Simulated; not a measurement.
# Na_C (−1) in a 128-atom cell of C (Fd-3m), part 2 of 2

How does the lattice of C (Fd-3m) respond to Na_C at charge −1, and which states lie at the filling edge? The model is a cell of 128 host atoms with 1 C taken out and 1 Na put in.

Plane-wave PAW DFT, PBEsol; relaxation and single points of a defect supercell at fixed charge in a uniform background.

So far: The starting structure; Relaxation, PBEsol.

## 3. Levels and charges at this geometry

Level of this step: plane-wave PAW DFT, PBEsol; single point of a charged defect supercell on the structure relaxed with PBEsol; PAW set soft_1.

Defect states can disperse in a cell of this size, so the energy is taken again at a 2×2×2 shifted mesh, on the relaxed structure. This run also reports how far each state near the gap is spread, and the spin density at the nuclei.

The sampling is now a 2×2×2 shifted mesh.

File qm1_M2.point/input.yaml:

```yaml
crystal:
  checkpoint: "../qm1_M2.relax.run"
  host: checkpoint
total_charge: -1
basis:
  ecutwfc: 420
  xc_grid: 2
hamiltonian:
  xc: pbesol
  pseudopotentials: { kind: paw, paw: { folder: soft_1 }, xc_functional: pbe }
kpoints:
  mp_grid: { grid: [2, 2, 2], shift: [0.5, 0.5, 0.5] }
magnetization:
  spin_polarized: true
  initial_magnetization: 2
  spin_locking: { lock_magnetization: hard }
scf:
  occupations: { method: fermi_dirac, width: 0.01 }
  max_iter: 100
output:
  forces: true
  eigenvalues: true
  charged_corrections:
    epsilon: 5.87
    static_epsilon: 5.87
    defect_position: [0.5, 0.5, 0.5]
  eigenstates: { localisation: true }
  populations: true
  efg: {}
  band_densities: [{ bands: [v1, v1] }, { bands: [c1, c1] }]
  write_density: true
  write_potential: true
  volumetric_format: npy
checkpoint:
  read: "../qm1_M2.relax.run"
  write: "../qm1_M2.point.run"
  compress: false
  write_wavefunctions: false
  write_every: 100000
```

The run is started by

```sh
> dft run input.yaml --threads 4 --pin off --max-ram 15073MiB --backend cpu --events-out ev --progress --plain --runs-dir out
```

Numbers of over 12 decimals in the logs are rounded to 6 here.

Output:

```text
[...]
crystal.checkpoint: the structure is that of <dir>, a `relax` run, at its step 12: its result, under pbesol at a charge of -1 e; 128 atoms read, 0 with a starting moment; crystal.structure_sha256 for this input is
[...]
Crystal: 128 atoms, lattice volume = 718.100 Å³
Basis set: ecut = 420 eV, 14163 PW (Γ), exchange–correlation on 144×144×144 points (8 copies of the dense FFT grid, shifted against one another)
Bands: 388, of which v1, the nominal top of the filled ones, is band 259 counted from 1 (258 counted from 0)
Symmetry: 1 space group operations
[...]
k-points: 4 of 8 (time reversal used)
[...]
Stability of the state it starts from, as read at its close in the collinear treatment: not read negative (Ritz values of 1 − χ₀K, real part plus size of imaginary part, from 0.68 to 1.1, by its mixing steps under no symmetry); [...]
Starting moments: Σ|m| = 2 μB on 128 of 128 sites; this step starts from the density that it was given
[...]
iter 1 solved again at ethr=2.07e-4 eV; its pass at ethr=3.10e-3 eV (dr2=1.07e0 eV) is discarded
[...]
SCF iter   9: F=-32773.844220 eV  HF=-32773.844220 eV  |F-HF|=3.78e-10  |Δ(HF+E_count)|=   9.28e-9  Δρ=4.67e-7 (↑3.75e-7 ↓4.67e-7)  dr2=2.70e-9  dr2_m=4.28e-10  M=2.000 μB ∫|m|=2.195 μB  ethr=1.93e-11  ⟨swp⟩=14.4  Hψ=22401  notcnv=0
SCF 1 converged in 9 iterations: F = -32773.844220 eV  dr2 = 2.70e-9
[...]
SCF converged after 9 iterations
[...]
Magnetization: 2.0000 μB (260.0000 up, 258.0000 down)
Absolute magnetization: 2.1974 μB (∫|ρ↑−ρ↓|, with the PAW one-centre terms)
[...]
Per-site moments (μB) at R_I (Å): [(-0.000100057, 0.634492), (0.000385432, 0.634093), (-7.515776845584466e-5, 0.633990), [... 125 left out ...]
Free energy (F): -32773.844220 eV
[...]
Internal energy: -32773.844220 eV  (E = F + TS)
E sigma→0 (E₀):  -32773.844220 eV
Entropy (-TS):   -0.000001 eV (-0.000 meV/atom)
Fermi energy:    15.811269 (↑ 16.624337, ↓ 15.811269) eV
[...]
--- Forces (eV/Å), atoms counted from 1 ---
  atom   1  C      0.04055906     0.04148066     0.04144558
  atom   2  C     -0.03646198    -0.03764267    -0.03696201
  [... 51 atoms left out ...]
  atom  54  C     -0.14530662     0.14579295     0.14440348
  [... 23 atoms left out ...]
  atom  78  C      0.15853301    -0.12597223     0.15975934
  [... 5 atoms left out ...]
  atom  84  C      0.15107767     0.15665571    -0.12560053
  atom  85  Na     0.16279846     0.15823464     0.15492845
  atom  86  C      0.12940024     0.15542048     0.15107838
  atom  87  C      0.02561850     0.02625056    -0.53594730
  [... 5 atoms left out ...]
  atom  93  C      0.02672831    -0.53788700     0.02884237
  [... 15 atoms left out ...]
  atom 109  C     -0.06558960     0.07868302    -0.19202531
  [... 5 atoms left out ...]
  atom 115  C     -0.06383215    -0.19017128     0.07751258
  [... 1 atom left out ...]
  atom 117  C     -0.53024489     0.01967192     0.02051494
  [... 11 atoms left out ...]
  max |Σ_I F_I| component: 7.99e-6 eV/Å
--- PAW observables at the nuclei: V_zz in 10²¹ V/m², potentials from the cell's mean, atoms counted from 1 ---
  [... 106 lines on atoms farther from the defect left out ...]
  atom  54  C  V_zz =    -4.097860   η = 0.0452   by run symmetry: allowed
            electrostatic potential = -421.508757 V   contact ρ = 859.799003 e/Å³   contact ρ_s (e/Å³): all electrons +0.161536, valence +0.497711
  [... 46 lines on atoms farther from the defect left out ...]
  atom  78  C  V_zz =    -4.096163   η = 0.0430   by run symmetry: allowed
[...]
atom  84  C  V_zz =    -4.096689   η = 0.0434   by run symmetry: allowed
[...]
atom  85  Na V_zz =    +0.236319   η = 0.0464   by run symmetry: allowed
[...]
atom  86  C  V_zz =    -4.643702   η = 0.0017   by run symmetry: allowed
[...]
atom  87  C  V_zz =    -1.035679   η = 0.0720   by run symmetry: allowed
[...]
atom  93  C  V_zz =    -1.036451   η = 0.0718   by run symmetry: allowed
[...]
atom 109  C  V_zz =    -0.829956   η = 0.2436   by run symmetry: allowed
[...]
atom 115  C  V_zz =    -0.829972   η = 0.2425   by run symmetry: allowed
[...]
atom 117  C  V_zz =    -1.032050   η = 0.0740   by run symmetry: allowed
[...]
--- Charged-cell corrections in eV (Makov–Payne, q = -1.000 e, ε = 5.870) ---
[...]
E_corr1          = +0.395605  (monopole, q²α_M/2εL)
[...]
--- Band table (eV; the first three rows and the last of 8) ---
[...]
[... further k-points left out ...]
--- Löwdin populations: 128 sites ---
  site symbol       q [e]    m [muB]
     0      C      3.9923    -0.0002
     1      C      3.9929     0.0007
  [... 51 atoms left out ...]
    53      C      4.2581     0.4205
  [... 23 atoms left out ...]
    77      C      4.2577     0.4209
  [... 5 atoms left out ...]
    83      C      4.2578     0.4207
    84     Na      8.2132     0.0086
    85      C      4.3211     0.2894
    86      C      3.9825    -0.0057
  [... 5 atoms left out ...]
    92      C      3.9825    -0.0057
  [... 15 atoms left out ...]
   108      C      3.9887    -0.0094
  [... 5 atoms left out ...]
   114      C      3.9887    -0.0094
  [... 1 atom left out ...]
   116      C      3.9826    -0.0057
  [... 11 atoms left out ...]
  spilling = 0.003352 (of n_electrons = 518.000000)
--- Band densities, each state counted as filled ---
  window                                       electrons  max residual (eV)  cut levels
  bands: [v1, v1]                    1.000000 + 1.000000             1.5e-4           2
  bands: [c1, c1]                    1.000000 + 1.000000             1.4e-4           2
```

Elapsed: 4.2 min, on 4 threads of Arm Neoverse V2, shared host; peak memory 5.5 GiB.

Under PBEsol at a 2×2×2 shifted mesh the largest force component on this structure is 0.54 eV/Å, so it isn't at rest in these settings.

States next to the filling edge at the first k-point, on the run's own zero (eigenstates.tsv). The participation number counts the atoms that a state is spread over, of 128; bands count from 0.

```csv
spin,band,energy (eV),occupation,participation,largest share on,share
down,252,12.226,1.00,115.5,C80,0.01
down,253,12.643,1.00,118.8,C86,0.01
down,254,13.141,1.00,119.6,C54,0.01
down,255,13.141,1.00,119.6,C110,0.01
down,256,13.926,1.00,14.5,C86,0.14
down,257,15.698,1.00,6.7,C86,0.36
down,258,16.062,0.00,7.5,C54,0.33
down,259,16.063,0.00,7.5,C78,0.29
down,260,18.046,0.00,110.7,C76,0.01
down,261,18.047,0.00,110.6,C53,0.01
down,262,18.107,0.00,113.8,C43,0.02
up,254,13.105,1.00,116.5,C54,0.02
up,255,13.106,1.00,116.5,C84,0.01
up,256,13.335,1.00,14.5,C54,0.12
up,257,15.133,1.00,6.0,C86,0.39
up,258,15.344,1.00,7.6,C54,0.32
up,259,15.345,1.00,7.6,C78,0.29
up,260,18.031,0.00,111.4,C76,0.01
up,261,18.031,0.00,111.4,C53,0.01
up,262,18.093,0.00,114.4,C43,0.02
up,263,18.109,0.00,116.2,C33,0.01
up,264,18.109,0.00,116.3,C9,0.01
```

Under PBEsol at the first k-point of a 2×2×2 shifted mesh, the highest filled state is spin down, spread over 7 of 128 atoms, and the lowest empty one, 0.36 eV above it, is spin down, spread over 7 of 128 atoms.

Löwdin populations of the atoms near the centre, and their excess over far atoms of the same element, which can also hold differences between inequivalent host sites (the log counts sites from 0):

| atom | distance from the centre (Å) | electrons | excess |
| --- | --- | --- | --- |
| Na85 | 0.16 | 8.213 | - |
| C86 | 1.79 | 4.321 | 0.328 |
| C54 | 1.92 | 4.258 | 0.265 |
| C84 | 1.92 | 4.258 | 0.265 |
| C78 | 1.92 | 4.258 | 0.265 |
| C117 | 2.53 | 3.983 | -0.010 |
| C93 | 2.53 | 3.983 | -0.010 |
| C87 | 2.53 | 3.983 | -0.010 |

The largest moments in the atoms' spheres: C78 0.18, C84 0.18, C54 0.18, C86 0.12, Na85 0.05, C30 0.02 μB.

Contact couplings A = (2/3) μ0 ge μB gN μN ρs / (2S h), for each element's most abundant magnetic isotope:

```csv
atom,isotope,distance from the centre (Å),contact spin density (e/Å³),A (MHz)
C86,13C,1.79,0.246,20.5
C54,13C,1.92,0.162,13.5
C84,13C,1.92,0.161,13.4
C78,13C,1.92,0.161,13.4
Na85,23Na,0.16,-0.124,-10.9
C70,13C,3.90,0.128,10.7
C82,13C,3.90,0.128,10.7
C22,13C,3.90,0.128,10.7
C72,13C,3.90,0.125,10.4
C102,13C,3.90,0.125,10.4
```

Spin density in the ac plane at fractional y = 0.500, through the centre, with atoms of C and Na within 0.45 Å of it.

Ten even steps from '0' (-0.01 e/Å³) to '9' (0.12 e/Å³), each cell a mean:
```
1210000000001111110000000011
1110000000000111100000000001
1111100000000111110000000000
0112210011100111110000000000
0012221011110112210000000000
0011111011111011110000000000
0000000000000000000000000000
0000111000000000111000000000
0011112124211123111101100000
1112101149621137721101111111
1112210027731225851001221111
1111220002322752332001111111
1110110000111573111000011111
0000000010000122110001000000
0000000011100134421001110000
0000000011110127962001111000
0000000001110002552001111000
0000000000000000011000000000
0000000000000110012101100000
0000000000000121011101211000
0000000000000112210001221100
0000000000000111211001121111
1000000000000111110000111111
1100000000000111110000001111
```
Columns run along a (10.1 Å), rows up along c (10.1 Å). Atoms in or near the plane, at fractional coordinates: C at (0.00, 0.00), C at (0.00, 0.25), C at (0.00, 0.50), C at (0.00, 0.75), C at (0.25, 0.00), C at (0.25, 0.25), C at (0.24, 0.50), C at (0.25, 0.75), C at (0.50, 0.00), C at (0.50, 0.25), Na at (0.49, 0.49), C at (0.50, 0.75), C at (0.75, 0.00), C at (0.75, 0.25) and more.

Electrostatic potential energy in the ac plane at fractional y = 0.500, through the centre, with atoms of C and Na within 0.45 Å of it. With pseudopotentials it is smooth inside the atoms' cores, unlike the true potential.

Values in eV, 13 rows by 16 columns, each cell a mean:
```
-24   2  13  -1 -25   2  13  -1 -24   1  13  -1 -25   1  13  -1
  2  -4  11  12   4  -3  11  12   3  -4  11  12   3  -3  11  12
-14  -6   1 -22 -14  -7   2 -19 -16  -7   2 -20 -15  -8   1 -21
-34   1  11 -12 -32   3  12  -9 -34  -1  12 -11 -34   0  11 -12
  2   3  13  11   1   9  14  14   7   2  11  12   3   2  12  12
 -7 -12   2 -12  -6   6   8  -9   4   2   3 -11  -7 -12   1 -10
-38   1   9 -23 -36   5   8 -36 -39   7  12 -19 -37   1   9 -21
 -2   4  13  11  -2   6  13   7  -8   8  14  12  -1   5  13  11
 -1 -12   4   0   0 -12   5   3   7   6  10   3   0 -12   5   0
-34   0   6 -27 -35   1   6 -26 -33  -1   4 -26 -34   0   6 -28
-12   4  13   7 -12   4  13   6 -14   2  13   6 -14   2  13   7
  2  -9   8   8   2  -9   8   8   2  -8   8   9   3  -9   7   8
-25  -2   2 -27 -25  -2   2 -27 -25  -4   3 -27 -25  -3   2 -28
```
Columns run along a (10.1 Å; values clipped at the 3rd and 97th percentile), rows up along c (10.1 Å). Atoms in or near the plane, at fractional coordinates: C at (0.00, 0.00), C at (0.00, 0.25), C at (0.00, 0.50), C at (0.00, 0.75), C at (0.25, 0.00), C at (0.25, 0.25), C at (0.24, 0.50), C at (0.25, 0.75), C at (0.50, 0.00), C at (0.50, 0.25), Na at (0.49, 0.49), C at (0.50, 0.75), C at (0.75, 0.00), C at (0.75, 0.25) and more.

Valence density in the ac plane at fractional y = 0.500, through the centre, with atoms of C and Na within 0.45 Å of it. It is the smooth field of the valence electrons, not physical close to the nuclei.

Ten steps, logarithmic in the rise over the least value, from '_' (0 e/Å³) to '@' (15 e/Å³), each cell a mean:
```
++++--::..--==++++--::..--==++++--::::--==++++--::::--==
====--::__..::====--::__..--====--::__..--====--::__..::
--====--....::--====--....::--====--....::--====--....::
--======--------======--------======--------======------
========================================================
++++==----==++++====----==++++++==----==++++++==----==++
++++--::..--==++==--::..--==++++==::..--==++++--::::--==
====--..__..--====--..____::======::....::====--::__..::
--====::....::--==--..____..::====--::..::--====--....::
--======------====--::......::--====--------======------
==============++==--::::++##++::--======================
++++==----==++++==--::::##@@@@**::::--==++++++==----==++
++++--::::--==++==--....++@@@@##::__..--==++++--::::--==
====--::__..--====--..____==**++::____..::====--::__..::
--====--....::--====::..__..::::::..____..--====::......
--======--------======--::::::------::::::--======------
========================================================
++++==----==++++++==----==++++++==--====++++++==----==++
++++--::..--==++++--::..--==++++==--::--==++++--::::--==
====--::__..--====--::__..--====--::....--======::__..::
--====--....::--====--....::--====::......--====--......
--======--------======--------======--------======------
========================================================
++++==----==++++++==----==++++++==----==++++++==----==++
```
Columns run along a (10.1 Å), rows up along c (10.1 Å). Atoms in or near the plane, at fractional coordinates: C at (0.00, 0.00), C at (0.00, 0.25), C at (0.00, 0.50), C at (0.00, 0.75), C at (0.25, 0.00), C at (0.25, 0.25), C at (0.24, 0.50), C at (0.25, 0.75), C at (0.50, 0.00), C at (0.50, 0.25), Na at (0.49, 0.49), C at (0.50, 0.75), C at (0.75, 0.00), C at (0.75, 0.25) and more.

From the caveats of place-levels on the PBEsol run of this state at a 2×2×2 shifted mesh, each cut to its opening words:

- charge −1 (2 μB): it parts from the run at its places by a charge that spreads by about 1.5 Å along one vector (1.4 Å or more is wide), by its potential at epsilon 5.87, taken [...]
- charge −1 (2 μB): its alignment with the host at atomic sites is doubtful: the mean over the far sites moves by +0.0598 eV from their farther parts to their nearer, more than [...]

## 4. Results

```
charge                                                                 : −1
total moment                                                           : 2.00 μB, locked in the input
energy gained in the first finished relaxation of this state as set up : 18.72 eV, from the randomly displaced start
largest displacement from the ideal sites                              : 0.38 Å
neighbours of Na85                                                     : C 1.87, C 1.87, C 1.88, C 1.95, C 2.42, C 2.42, C 2.42 Å
correction by place-levels, image charge and alignment (PBEsol)        : 0.32 eV
move of Na85 off its site                                              : 0.15 Å
highest filled state at the first k-point                              : spin down, spread over 7 of 128 atoms
lowest empty state at the first k-point                                : 0.36 eV above it, spin down, spread over 7 of 128 atoms
```

What this shows: At charge −1 the cell relaxes by 18.72 eV from its start (a figure that depends in part on that start) in its first finished relaxation; after the last one (PBEsol) atoms stand up to 0.38 Å from the ideal sites; at the first k-point the highest filled state is spread over 7 of 128 atoms and the lowest empty one lies 0.36 eV above it. place-levels (PBEsol) holds charge −1 at 2 μB (lowest) and 0 μB (0.28 eV over the lowest), and puts (0/−1) at 2.30 eV and (−1/−2) at 3.53 eV above the valence top, with a gap of 4.02 eV. The energy fell by 18.719 eV from the randomly displaced start; against the sites as typed, C78 ends farthest off, by 0.38 Å. Against a neutral run at the same places, place-levels reads the difference in charge as wide (1.52 Å where it is widest against the cell, wide from 1.42 Å); the carrier so read can be that of either run. Limits: PBEsol makes the gap too small and tends to spread out bound carriers; force components of up to 0.54 eV/Å remain in a run at the final settings.

[Logs are printed without paths, hosts, clocks, repeated set-up lines and the standing remarks that a program may print on its own settings, such as how far it seeks lower states.]

[Hosts, paths, dates, database ids (printed as entryN), source tags and the programs' standing remarks are cut or masked in the printed files.]

[A defect's name tells the site on which it was built; relaxed atoms can leave that site.]

[For some hosts the program warned that the k-mesh of the response run may be too coarse for force constants and the static dielectric constant; such warnings are not shown here.]
